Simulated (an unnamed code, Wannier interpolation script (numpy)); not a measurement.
# AlIr: Hall response under strain

Aim: follow the Hall conductivities of AlIr as the cell is strained.

Method: PBEsol, plane waves, spinors with spin–orbit coupling; Wannier interpolation on the unnamed code's states.

## Step 1: Starting point

Symmetry: Pm-3m, No. 221, cubic system. Conventional cell: a = 2.995 Å, b = 2.995 Å, c = 2.995 Å, α = 90.00°, β = 90.00°, γ = 90.00°. Nearest to Al lie 8 Ir at 2.59 Å. Nearest to Ir lie 8 Al at 2.59 Å. Farther neighbours are not listed.

The cell is taken from the Materials Project. The cell comes from a database of computed structures and need not be a phase that has been made.

## Step 2: SCF on spinors, the unnamed code

Without spin–orbit coupling the spin Hall conductivity of a non-magnetic crystal vanishes, so the run uses two-component states. It also sets the energy scale for the windows of the Wannier step. A path through the zone is solved too, as a test for the model.

Contents of input.yaml:

```yaml
crystal:
  lattice:
    - [2.99455485, 0.0, 0.0]
    - [0.0, 2.99455485, 0.0]
    - [0.0, 0.0, 2.99455485]
  atoms:
    - { symbol: Al, position: [0.0, 0.0, 0.0] }
    - { symbol: Ir, position: [0.5, 0.5, 0.5] }
kpoints:
  mp_grid: { grid: [7, 7, 7] }
  band_path:
    path:
      - [0.0, 0.0, 0.0]
      - [0.0, 0.5, 0.0]
      - [0.5, 0.5, 0.0]
      - [0.0, 0.0, 0.0]
      - [0.5, 0.5, 0.5]
      - [0.0, 0.5, 0.0]
    npoints: 15
scf:
  occupations: { method: fermi_dirac, width: 0.05 }
  n_extra_bands: 16
  max_iter: 120
hamiltonian:
  xc: pbesol
magnetization:
  noncollinear: true
  spin_orbit: true
output:
  write_bands: true
  eigenvalues: true
checkpoint:
  write: ck
```

Launch:

```bash
$ dft run input.yaml --threads 2 --pin off --max-ram 5120MiB --backend cpu --events-out ev --progress --plain --runs-dir out
```

Numbers of over 12 decimals in the logs are rounded to 6 here.

Output:

```text
scf.n_extra_bands = 16 over 20 filled bands (N_el = 20.0): the run solves 36 bands
Engine: dft, aarch64-unknown-linux-gnu
Pseudopotentials: kind: paw_fr
Pseudopotential: Al, paw_fr, valence charge 3, recommended cutoff 420 eV (normal), Al.paw#standard-fr
Pseudopotential: Ir, paw_fr, valence charge 17, recommended cutoff 420 eV (normal), Ir.paw#standard-fr
Functional definition: PBEsol
[...]
k-point 0: bands = [... 16 lower, 16.8497, 16.8497, 17.5933, 17.5933, 22.3518, 22.3518, 23.3529, 23.3529, ... 12 higher]
  k-point 1: bands = [... 16 lower, 16.6352, 16.6352, 17.3640, 17.3640, 21.4024, 21.4024, 23.5039, 23.5039, ... 12 higher]
  k-point 2: bands = [... 16 lower, 15.9227, 15.9227, 17.3444, 17.3444, 19.5873, 19.5873, 25.1612, 25.1612, ... 12 higher]
  k-point 19: bands = [... 16 lower, 18.0215, 18.0215, 19.0174, 19.0174, 20.4424, 20.4424, 21.2115, 21.2115, ... 12 higher]
[key lines of the parts left out:]
SCF converged after 7 iterations
Magnetization: |M| = 0.0000 μB,  M = (+0.0000, +0.0000, +0.0000) μB
Free energy (F): -12356.647670 eV
Fermi energy:    18.885012 eV
```

Run time: 5.8 s. Hardware: 2 threads of Arm Neoverse V1, shared host; peak memory 0.38 GiB; 11 s of CPU time.

This step gave:

```yaml
fermi_energy: 18.89 eV
```

The run, held to time reversal, converged; its Fermi energy lies at 18.89 eV on this program's zero.

## Step 3: Overlaps and projections

The dense sums are done on a tight-binding model made from this coarse mesh. The frozen window covers the Fermi energy, where the model has to be best; the outer window reaches high to give the trial orbitals states to project on.

Trial orbitals: Al 3s, Al 3p, Ir 6s, Ir 6p and Ir 5d (26 spinor functions). The windows are counted from the Fermi energy of the run before: outer to 44.0 eV above it, frozen to 3.0 eV.

input.yaml, the sections that differ from step 2:

```yaml
kpoints:
  mp_grid: { grid: [7, 7, 7] }
checkpoint:
  read: ck
output:
  wannier:
    kmesh: [5, 5, 5]
    projections:
      - { species: Al, l: s, shell: 3 }
      - { species: Al, l: p, shell: 3 }
      - { species: Ir, l: s, shell: 6 }
      - { species: Ir, l: p, shell: 6 }
      - { species: Ir, l: d, shell: 5 }
    seedname: w
    disentanglement: { window: [6.42, 62.93], frozen_window: [6.42, 21.89] }
# crystal, scf, hamiltonian, magnetization: as in step 2
```

Output:

```text
Ir: the file doesn't list 6p, so it is added from the neutral free atom; the dataset's partial waves leave at most 2.8e-2 of an orbital's norm unspanned inside its sphere
[...]
Crystal: 2 atoms, lattice volume = 26.853 Å³
Basis set: ecut = 420 eV, 515 PW (Γ)
Bands: 36, of which v1, the nominal top of the filled ones, is band 20 counted from 1 (19 counted from 0)
[...]
k-point 0: bands = [... 16 lower, 16.8496, 16.8496, 17.5933, 17.5933, 22.3518, 22.3518, 23.3529, 23.3529, ... 12 higher]
  k-point 1: bands = [... 16 lower, 16.6352, 16.6352, 17.3640, 17.3640, 21.4024, 21.4024, 23.5039, 23.5039, ... 12 higher]
  k-point 2: bands = [... 16 lower, 15.9226, 15.9226, 17.3444, 17.3444, 19.5873, 19.5873, 25.1612, 25.1612, ... 12 higher]
  k-point 19: bands = [... 16 lower, 18.0214, 18.0214, 19.0174, 19.0174, 20.4424, 20.4424, 21.2115, 21.2115, ... 12 higher]
[key lines of the parts left out:]
SCF converged after 3 iterations
Magnetization: |M| = 0.0000 μB,  M = (+0.0000, +0.0000, +0.0000) μB
Free energy (F): -12356.647670 eV
Fermi energy:    18.884991 eV
```

It took 14 s on 2 threads; peak memory 0.63 GiB; 24 s of CPU time.

The run wrote the overlaps, projections and energies for the next step.

## Step 4: Sums over the zone

Now the model is summed over the zone. Several meshes show the convergence; the finer ones use the symmetry of the state to skip equivalent points.

A script picks the subspace from the projections, lowers the spread by a short descent, and takes spin and orbital operators from the orthonormalised projections. Pairs of states closer than 0.02 eV are damped in the spin and orbital sums (the key broadening serves the optics alone). Meshes are rounded to multiples of the Wannier mesh, and the results are averaged over the point group, which imposes its zeros and equalities. The tops of the windows are set anew from the energies on the Wannier mesh. The key l_leaves_out drops the listed p shells from the orbital operator. 

Contents of berry.in:

```
seed = w
model = projections
fermi_energy = 18.88501
temperature = 300
threads = 2
electrons = 12
meshes = 25 25 25  55 55 55  85 85 85
reduce_mesh = true
outer_window = 6.42 61.42
frozen_window = 6.42 21.89
subspace_iterations = 15
spread_steps = 150
start = atomic
l_leaves_out = 4  # p shells of the metals
broadening = 0.1
bands_file = bands.tsv
path = 0 0 0  0 0.5 0  0.5 0.5 0  0 0 0  0.5 0.5 0.5  0 0.5 0
check_window = 1.5
```

Launch:

```bash
$ python berry.py berry.in
```

Output:

```text
Wannier interpolation of Berry-phase quantities

 bands 74, functions 26, k-points 125 (5 5 5), neighbours 6
 states in the outer window: 56 to 64; frozen: 12 to 16
 subspace: Omega_I = 21.0122 A^2 after 15 iterations; least singular value of the projections 8.46e-02; spread descent 49 steps; share on the trial orbitals 0.9835
 total spread 34.9791 A^2
   n      centre (A)                     spread (A^2)
   1    0.0000    0.0000    0.0000     1.2673
   2    0.0000    0.0000    0.0000     1.2673
   3    0.0000    0.0000    0.0000     1.3431
   4    0.0000    0.0000    0.0000     1.3431
   5    0.0000    0.0000    0.0000     1.3431
   6    0.0000    0.0000    0.0000     1.3431
[...]
sums are averaged over 96 operations of the point group (48 with time reversal)
 Fermi level of the model for 12 electrons at 300 K: 18.8899 eV (+5 meV from the typed one)

 bands on the path within 1.5 eV of the Fermi level: miss against the run's own, r.m.s. 49.4 meV, largest 258 meV (346 levels)
 model ready after 10 s

 anomalous Hall conductivity at the Fermi level (S/cm)
   mesh            T = 0: yz          zx          xy    |  T: yz          zx          xy       seconds   points summed
   25   25   25          0.0         0.0         0.0  |         0.0         0.0         0.0      10.6     15625
   55   55   55          0.0         0.0         0.0  |         0.0         0.0         0.0       4.8      7000
   85   85   85          0.0         0.0         0.0  |         0.0         0.0         0.0      13.6     20625
 mesh 25 25 25: spin Hall z:xy x:yz y:zx     234.6     234.6     234.6; orbital    1388.5    1388.5    1388.5; Nernst   0.000   0.000   0.000
 mesh 55 55 55: spin Hall z:xy x:yz y:zx     236.1     236.1     236.1; orbital    1391.1    1391.1    1391.1; Nernst   0.000   0.000   0.000
 mesh 85 85 85: spin Hall z:xy x:yz y:zx     237.0     237.0     237.0; orbital    1391.5    1391.5    1391.5; Nernst   0.000   0.000   0.000
 largest part removed by the averaging on the shifted mesh 25 25 25 (noise of model and mesh): ahc 0, shc 16, ohc 57

 at the Fermi level, T = 300 K: states below 12.000, density of states 0.398 /eV a cell
[...]
plasma energies xx yy zz (eV):    3.933    3.933    3.933
[...]
spin Hall conductivity ((hbar/e) S/cm); rows current, columns field
   x         0.0        0.0        0.0
             0.0        0.0      237.0
             0.0     -237.0        0.0
   y         0.0        0.0     -237.0
             0.0        0.0        0.0
           237.0        0.0        0.0
   z         0.0      237.0        0.0
          -237.0        0.0        0.0
             0.0        0.0        0.0
 orbital (atom-centred) Hall conductivity ((hbar/e) S/cm); rows current, columns field
   x         0.0        0.0        0.0
             0.0        0.0     1391.5
             0.0    -1391.5        0.0
   y         0.0        0.0    -1391.5
             0.0        0.0        0.0
          1391.5        0.0        0.0
   z         0.0     1391.5        0.0
         -1391.5        0.0        0.0
             0.0        0.0        0.0
[...]
done after 39 s
```

The job ended after 40 s (2 threads; peak memory 0.38 GiB).

The model follows the run's bands within 1.5 eV of the Fermi energy to 49 meV r.m.s. and 258 meV at worst, inside the 50 and 400 meV that were set as limits.

On the meshes from coarse to fine the spin Hall component z:xy at 300 K reads 235, 236 and 237 (hbar/e) S/cm. The last step changes it by under 1 %, so at the Fermi energy the sum has settled for this model.

T = 300 K, mesh [85, 85, 85]. Table of spin Hall conductivity, z:xy = x:yz = y:zx by shift of the Fermi energy, zero at the neutral filling:

```
shift of the Fermi energy (eV)  spin Hall conductivity, z:xy = x:yz = y:zx ((hbar/e) S/cm)
                         -1.50                                                         153
                         -1.40                                                         133
                         -1.35                                                         125
                         -1.25                                                         111
                         -1.20                                                         106
                         -1.10                                                          96
                         -1.00                                                        89.3
                         -0.95                                                        87.2
                         -0.85                                                        85.8
                         -0.75                                                        88.3
                         -0.70                                                          92
                         -0.60                                                         105
                         -0.55                                                         116
                         -0.45                                                         149
                         -0.35                                                         221
                         -0.30                                                         267
                         -0.20                                                         313
                         -0.10                                                         281
                         -0.05                                                         259
                          0.00                                                         237
                          0.05                                                         216
                          0.10                                                         195
                          0.20                                                         158
                          0.30                                                         130
                          0.35                                                         120
                          0.45                                                        96.5
                          0.55                                                        79.2
                          0.60                                                        74.2
                          0.70                                                        70.9
                          0.75                                                        77.6
                          0.85                                                        86.6
                          0.95                                                        84.3
                          1.00                                                        80.3
                          1.10                                                        69.7
                          1.20                                                        56.1
                          1.25                                                        48.4
                          1.35                                                          29
                          1.40                                                        14.2
                          1.50                                                       -26.9
```

## Step 5: The state with spin–orbit coupling, the unnamed code

The cell is changed (axial strain +0.080, counted from the unstrained cell), and the chain is run anew.

The cell differs from the one that the last finished run ended in (a 2.995 → 2.882 Å, b 2.995 → 2.882 Å, c 2.995 → 3.234 Å).

input.yaml, the sections that differ from step 3:

```yaml
crystal:
  lattice:
    - [2.88151175, 0.0, 0.0]
    - [0.0, 2.88151175, 0.0]
    - [0.0, 0.0, 3.23411924]
  atoms:
    - { symbol: Al, position: [0.0, 0.0, 0.0] }
    - { symbol: Ir, position: [0.5, 0.5, 0.5] }
kpoints:
  mp_grid: { grid: [7, 7, 7] }
  band_path:
    path:
      - [0.0, 0.0, 0.0]
      - [0.0, 0.5, 0.0]
      - [0.5, 0.5, 0.0]
      - [0.0, 0.0, 0.0]
      - [0.0, 0.0, 0.5]
      - [0.0, 0.5, 0.5]
    npoints: 15
output:
  write_bands: true
  eigenvalues: true
checkpoint:
  write: ck
# scf, hamiltonian, magnetization: as in step 3
```

Launch:

```bash
$ dft run input.yaml --threads 2 --pin off --max-ram 5120MiB --backend cpu --events-out ev --progress --plain --runs-dir out
```

Output:

```text
[...]
Crystal: 2 atoms, lattice volume = 26.853 Å³
Basis set: ecut = 420 eV, 535 PW (Γ)
Bands: 36, of which v1, the nominal top of the filled ones, is band 20 counted from 1 (19 counted from 0)
Symmetry: 16 space group operations + 16 with time reversal
[...]
k-points: 40 of 343
Projection manifold: j_resolved (fully-relativistic pseudo-atomic orbitals)
[...]
k-point 0: bands = [... 16 lower, 17.0317, 17.0317, 17.9225, 17.9225, 20.7412, 20.7412, 24.0104, 24.0104, ... 12 higher]
  k-point 1: bands = [... 16 lower, 16.7952, 16.7952, 17.8936, 17.8936, 19.7228, 19.7228, 24.5736, 24.5736, ... 12 higher]
  k-point 2: bands = [... 16 lower, 16.2944, 16.2944, 17.9053, 17.9053, 18.3284, 18.3284, 25.9165, 25.9165, ... 12 higher]
  k-point 39: bands = [... 16 lower, 18.1485, 18.1485, 19.1884, 19.1884, 20.5058, 20.5058, 21.0929, 21.0929, ... 12 higher]
[key lines of the parts left out:]
SCF converged after 8 iterations
Magnetization: |M| = 0.0000 μB,  M = (+0.0000, +0.0000, +0.0000) μB
Free energy (F): -12356.545170 eV
Fermi energy:    18.246045 eV
```

The job ended after 6.9 s (2 threads; peak memory 0.41 GiB).

This step gave:

```
Fermi energy : 18.25 eV
```

The run, held to time reversal, converged; its Fermi energy lies at 18.25 eV on this program's zero.

## Step 6: Wannier functions

The Wannier step is made anew for this run.

Trial orbitals: Al 3s, Al 3p, Ir 6s, Ir 6p and Ir 5d (26 spinor functions). The windows are counted from the Fermi energy of the run before: outer to 44.0 eV above it, frozen to 3.0 eV.

input.yaml, the sections that differ from step 5:

```yaml
kpoints:
  mp_grid: { grid: [7, 7, 7] }
checkpoint:
  read: ck
output:
  wannier:
    kmesh: [5, 5, 4]
    projections:
      - { species: Al, l: s, shell: 3 }
      - { species: Al, l: p, shell: 3 }
      - { species: Ir, l: s, shell: 6 }
      - { species: Ir, l: p, shell: 6 }
      - { species: Ir, l: d, shell: 5 }
    seedname: w
    disentanglement:
      window: [6.41, 62.29]
      frozen_window: [6.41, 21.25]
      conv_tol: 1.0e-07
      mix: 0.5
    minimise: true
    conv_tol: 1.0e-05
    max_iter: 1500
    write_tb: true
# crystal, scf, hamiltonian, magnetization: as in step 5
```

Output:

```text
[...]
Crystal: 2 atoms, lattice volume = 26.853 Å³
Basis set: ecut = 420 eV, 535 PW (Γ)
Bands: 36, of which v1, the nominal top of the filled ones, is band 20 counted from 1 (19 counted from 0)
Symmetry: 16 space group operations + 16 with time reversal
[...]
k-points: 40 of 343
Projection manifold: j_resolved (fully-relativistic pseudo-atomic orbitals)
[...]
WARN: <dir> 152 periodic images of 152 elements of H(R) lie 4.88e-4 to 1.95e-3 Å beyond their element's nearest image, near the 9.77e-4 Å window within which an element is shared among its images; whether they share it moves the interpolated H(k) by 3.8e-3 eV (Frobenius norm, root mean square over the Brillouin zone); at the model's own mesh points H(k) does not change
[key lines of the parts left out:]
SCF converged after 3 iterations
Magnetization: |M| = 0.0000 μB,  M = (+0.0000, +0.0000, +0.0000) μB
Free energy (F): -12356.545170 eV
Fermi energy:    18.246030 eV
```

Run time: 29 s. Hardware: 2 threads; peak memory 0.57 GiB.

Read from the output:

```
gauge-invariant spread                         : 20.59 Å²
total spread                                   : 26.50 Å²
line searches of the spread                    : 91
subspace iterations                            : 128
mean miss of frozen states between mesh points : 0.01408 eV
```

[end of part 1 of 2]

[Logs and program files are shortened in this print: banners, set-up blocks, solver, clock and traceback lines can be left out without a mark of their own.]

[Logs are printed without paths, hosts, clocks, repeated set-up lines and the standing remarks that a program may print on its own settings, such as how far it seeks lower states.]

[Hosts, paths, dates, database ids (printed as entryN), source tags and the programs' standing remarks are cut or masked in the printed files.]

[Where a cell is said to come from a database of computed structures, the database is the Materials Project.]

[Lattice constants of own cells that a recipe calls measured were typed without a cited source.]
